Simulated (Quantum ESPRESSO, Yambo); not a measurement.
# Beyond one shot: PbO (P4/nmm), part 2 of 2

How far does self-consistency move the gap of PbO (P4/nmm)?

Quantum ESPRESSO 7.5 and Yambo 5.3.0; PBE and many-body steps on it, plane waves. Known limits of the many-body steps: not at the basis limit; no spin-orbit coupling; coarse k mesh.

So far. Step 5 (evGW0, cycle 1): Against G0W0 in Yambo (4×4×2 mesh, 145 bands, screening to 149.7 eV, Godby-Needs plasmon pole), the gap moves by +0.037 eV. Step 6 (evGW0, cycle 2): Against the cycle before, the gap moves by +0.007 eV.

The database entry behind the starting cell differs from later determinations by our own check (c about 1 % long), so it need not match the best structure at ambient conditions.

## 7. evGW, cycle 1

This step: evGW on PBE, plane waves, norm-conserving pseudopotentials.

The input, gw5.in:

```
HF_and_locXC
gw0
dyson
ppa
em1d
rim_cut
RandQpts= 1000000
RandGvec= 1 RL
EXXRLvcs= 76 Ry
VXCRLvcs= 304 Ry
Chimod= "HARTREE"
% BndsRnXp
 1 | 145 |
%
NGsBlkXp= 11 Ry
% LongDrXp
 1 | 1 | 1 |
%
% GbndRnge
 1 | 145 |
%
DysSolver= "n"
ExtendOut
PPAPntXp= 27.21138 eV
% QPkrange
 1 | 12 | 26 | 31 |
%
GfnQPdb= "E < ./gw2/ndb.QP"
XfnQPdb= "E < ./gw2/ndb.QP"
```

Launch:

```
OMP_NUM_THREADS=1 mpirun -n 8 yambo -F gw5.in -J gw5 -C gw5 > gw5.log
```

What it wrote:

```text
 Yambo, version 5.3.0

 [02] CORE Variables Setup
 =========================

  [... cell, symmetries and grids as in the set-up ...]

  [02.05] Energies & Occupations
  ==============================

  [X] === General ===
  [X] Electronic Temperature                        :  0.000000  0.000000 [eV K]
  [X] Bosonic    Temperature                        :  0.000000  0.000000 [eV K]
  [X] Finite Temperature mode                       : no
  [X] El. density                                   :  0.70435E+24 [cm-3]
[...]
Sx RL components                                 :   6039

   QP @ state[ 1 ] K range                          :   1  12
   QP @ state[ 1 ] b range                          :  26  31
   GF energies kind                                 : Perdew, Burke & Ernzerhof(X)+Perdew, Burke & Ernzerhof(C)+ E < ./gw2/ndb.QP + @E Fit
   GF WF`s kind                                     : Perdew, Burke & Ernzerhof(X)+Perdew, Burke & Ernzerhof(C)
   Xs energies kind                                 : Perdew, Burke & Ernzerhof(X)+Perdew, Burke & Ernzerhof(C)
   Xs WF`s kind                                     : Perdew, Burke & Ernzerhof(X)+Perdew, Burke & Ernzerhof(C)

 [15] Game Over & Game summary
```

This step gave:

| Property | Result |
| --- | --- |
| quasiparticle gap on the mesh | 1.374 eV |
| gap of the density functional on the mesh | 1.140 eV |
| k of the valence top | 0, 0, 0 |
| k of the conduction bottom | -0.5, -0.5, 0 |
| least direct quasiparticle gap on the computed points | 2.306 eV |

Against G0W0 in Yambo (4×4×2 mesh, 145 bands, screening to 149.7 eV, Godby-Needs plasmon pole), the gap moves by +0.160 eV.

The program's own table gives 1.385 eV, which is too large where the input levels are shifted: this version takes Σc at the unshifted level E₀, yet steps from the shifted one. The value above is the Newton step from E₀, E₀ + Z(Σc + Σx − Vxc), rebuilt from the printed columns.

## 8. evGW, cycle 2

gw6.in, as its differences from gw5.in of step 7:

```diff
@@ -27,3 +27,3 @@
 %
-GfnQPdb= "E < ./gw2/ndb.QP"
-XfnQPdb= "E < ./gw2/ndb.QP"
+GfnQPdb= "E < ./gw5_fix/ndb.QP"
+XfnQPdb= "E < ./gw5_fix/ndb.QP"
```

Launch:

```
OMP_NUM_THREADS=1 mpirun -n 8 yambo -F gw6.in -J gw6 -C gw6 > gw6.log
```

What it wrote:

```text
 Yambo, version 5.3.0

 [02] CORE Variables Setup
 =========================

  [... cell, symmetries and grids as in the set-up ...]

  [02.05] Energies & Occupations
  ==============================

  [X] === General ===
  [X] Electronic Temperature                        :  0.000000  0.000000 [eV K]
  [X] Bosonic    Temperature                        :  0.000000  0.000000 [eV K]
  [X] Finite Temperature mode                       : no
  [X] El. density                                   :  0.70435E+24 [cm-3]
[...]
Sx RL components                                 :   6039

   QP @ state[ 1 ] K range                          :   1  12
   QP @ state[ 1 ] b range                          :  26  31
   GF energies kind                                 : Perdew, Burke & Ernzerhof(X)+Perdew, Burke & Ernzerhof(C)+ E < ./gw2/ndb.QP + @E Fit+ E < ./gw5_fix/
   GF WF`s kind                                     : Perdew, Burke & Ernzerhof(X)+Perdew, Burke & Ernzerhof(C)
   Xs energies kind                                 : Perdew, Burke & Ernzerhof(X)+Perdew, Burke & Ernzerhof(C)
   Xs WF`s kind                                     : Perdew, Burke & Ernzerhof(X)+Perdew, Burke & Ernzerhof(C)

 [15] Game Over & Game summary
```

Numbers from this step:

| Property | Result |
| --- | --- |
| quasiparticle gap on the mesh | 1.436 eV |
| gap of the density functional on the mesh | 1.140 eV |
| k of the valence top | 0, 0, 0 |
| k of the conduction bottom | -0.5, -0.5, 0 |
| least direct quasiparticle gap on the computed points | 2.392 eV |

Against the cycle before, the gap moves by +0.062 eV.

The program's own table gives 1.470 eV, which is too large where the input levels are shifted: this version takes Σc at the unshifted level E₀, yet steps from the shifted one. The value above is the Newton step from E₀, E₀ + Z(Σc + Σx − Vxc), rebuilt from the printed columns.

## 9. evGW, cycle 3

gw7.in, as its differences from gw6.in of step 8:

```diff
@@ -27,3 +27,3 @@
 %
-GfnQPdb= "E < ./gw5_fix/ndb.QP"
-XfnQPdb= "E < ./gw5_fix/ndb.QP"
+GfnQPdb= "E < ./gw6_fix/ndb.QP"
+XfnQPdb= "E < ./gw6_fix/ndb.QP"
```

Launch:

```
OMP_NUM_THREADS=1 mpirun -n 8 yambo -F gw7.in -J gw7 -C gw7 > gw7.log
```

What it wrote:

```text
 Yambo, version 5.3.0

 [02] CORE Variables Setup
 =========================

  [... cell, symmetries and grids as in the set-up ...]

  [02.05] Energies & Occupations
  ==============================

  [X] === General ===
  [X] Electronic Temperature                        :  0.000000  0.000000 [eV K]
  [X] Bosonic    Temperature                        :  0.000000  0.000000 [eV K]
  [X] Finite Temperature mode                       : no
  [X] El. density                                   :  0.70435E+24 [cm-3]
[...]
Sx RL components                                 :   6039

   QP @ state[ 1 ] K range                          :   1  12
   QP @ state[ 1 ] b range                          :  26  31
   GF energies kind                                 : Perdew, Burke & Ernzerhof(X)+Perdew, Burke & Ernzerhof(C)+ E < ./gw2/ndb.QP + @E Fit+ E < ./gw5_fix/
   GF WF`s kind                                     : Perdew, Burke & Ernzerhof(X)+Perdew, Burke & Ernzerhof(C)
   Xs energies kind                                 : Perdew, Burke & Ernzerhof(X)+Perdew, Burke & Ernzerhof(C)
   Xs WF`s kind                                     : Perdew, Burke & Ernzerhof(X)+Perdew, Burke & Ernzerhof(C)

 [15] Game Over & Game summary
```

Numbers from this step:

```
quasiparticle gap on the mesh                         : 1.458 eV
gap of the density functional on the mesh             : 1.140 eV
k of the valence top                                  : 0, 0, 0
k of the conduction bottom                            : -0.5, -0.5, 0
least direct quasiparticle gap on the computed points : 2.422 eV
```

Against the cycle before, the gap moves by +0.022 eV.

The program's own table gives 1.501 eV, which is too large where the input levels are shifted: this version takes Σc at the unshifted level E₀, yet steps from the shifted one. The value above is the Newton step from E₀, E₀ + Z(Σc + Σx − Vxc), rebuilt from the printed columns.

## 10. evGW, cycle 4

gw8.in, as its differences from gw7.in of step 9:

```diff
@@ -27,3 +27,3 @@
 %
-GfnQPdb= "E < ./gw6_fix/ndb.QP"
-XfnQPdb= "E < ./gw6_fix/ndb.QP"
+GfnQPdb= "E < ./gw7_fix/ndb.QP"
+XfnQPdb= "E < ./gw7_fix/ndb.QP"
```

Launch:

```
OMP_NUM_THREADS=1 mpirun -n 8 yambo -F gw8.in -J gw8 -C gw8 > gw8.log
```

What it wrote:

```text
 Yambo, version 5.3.0

 [02] CORE Variables Setup
 =========================

  [... cell, symmetries and grids as in the set-up ...]

  [02.05] Energies & Occupations
  ==============================

  [X] === General ===
  [X] Electronic Temperature                        :  0.000000  0.000000 [eV K]
  [X] Bosonic    Temperature                        :  0.000000  0.000000 [eV K]
  [X] Finite Temperature mode                       : no
  [X] El. density                                   :  0.70435E+24 [cm-3]
[...]
Sx RL components                                 :   6039

   QP @ state[ 1 ] K range                          :   1  12
   QP @ state[ 1 ] b range                          :  26  31
   GF energies kind                                 : Perdew, Burke & Ernzerhof(X)+Perdew, Burke & Ernzerhof(C)+ E < ./gw2/ndb.QP + @E Fit+ E < ./gw5_fix/
   GF WF`s kind                                     : Perdew, Burke & Ernzerhof(X)+Perdew, Burke & Ernzerhof(C)
   Xs energies kind                                 : Perdew, Burke & Ernzerhof(X)+Perdew, Burke & Ernzerhof(C)
   Xs WF`s kind                                     : Perdew, Burke & Ernzerhof(X)+Perdew, Burke & Ernzerhof(C)

 [15] Game Over & Game summary
```

This step gave:

* quasiparticle gap on the mesh: 1.465 eV
* gap of the density functional on the mesh: 1.140 eV
* k of the valence top: 0, 0, 0
* k of the conduction bottom: -0.5, -0.5, 0
* least direct quasiparticle gap on the computed points: 2.432 eV

Against the cycle before, the gap moves by +0.007 eV.

The program's own table gives 1.511 eV, which is too large where the input levels are shifted: this version takes Σc at the unshifted level E₀, yet steps from the shifted one. The value above is the Newton step from E₀, E₀ + Z(Σc + Σx − Vxc), rebuilt from the printed columns.

## 11. The runs together

```csv
run,mesh,bands,screening cutoff (eV),DFT gap (eV),gap on the mesh (eV),direct (eV)
G0W0,4×4×2,145,149.7,1.140,1.214,2.095
"evGW0, cycle 1",4×4×2,145,149.7,1.140,1.251,2.142
"evGW0, cycle 2",4×4×2,145,149.7,1.140,1.257,2.153
"evGW, cycle 1",4×4×2,145,149.7,1.140,1.374,2.306
"evGW, cycle 2",4×4×2,145,149.7,1.140,1.436,2.392
"evGW, cycle 3",4×4×2,145,149.7,1.140,1.458,2.422
"evGW, cycle 4",4×4×2,145,149.7,1.140,1.465,2.432
```

## 12. Results

```json
{
 "G0W0": "1.214 eV",
 "evGW0, cycle 1": "1.251 eV",
 "evGW0, cycle 2": "1.257 eV",
 "evGW, cycle 1": "1.374 eV",
 "evGW, cycle 2": "1.436 eV",
 "evGW, cycle 3": "1.458 eV",
 "evGW, cycle 4": "1.465 eV",
 "known limits": "not at the basis limit; no spin-orbit coupling; coarse k mesh"
}
```

evGW0 ends at 1.26 eV, +0.04 eV from G0W0, after 2 cycles; the last moved the gap by 0.007 eV. evGW ends at 1.47 eV, +0.25 eV from G0W0, after 4 cycles; the last moved the gap by 0.007 eV. Bands and cutoff are finite, so the gap is not at the basis limit. The miss can reach some tenths of an eV and take either sign; the mesh is an error of its own. The 4×4×2 mesh is coarse for this cell, which bears on the long-range parts of exchange and screening. Where an edge is built on 6p states of lead, bismuth or thallium, scalar-relativistic gaps usually stand too wide, by a few tenths to over one eV. The many-body steps are scalar-relativistic: spin-orbit coupling is not in them.

[Paths, hosts, dates, memory and timing lines, banners, echoed tables and standing remarks are left out of the program output.]

[Logs are printed without paths, hosts, clocks, repeated set-up lines and the standing remarks that a program may print on its own settings, such as how far it seeks lower states.]

[Runs of the session that timed out or met a known fault of the program may be left out.]

[Hosts, paths, dates, database ids (printed as entryN), source tags and the programs' standing remarks are cut or masked in the printed files.]
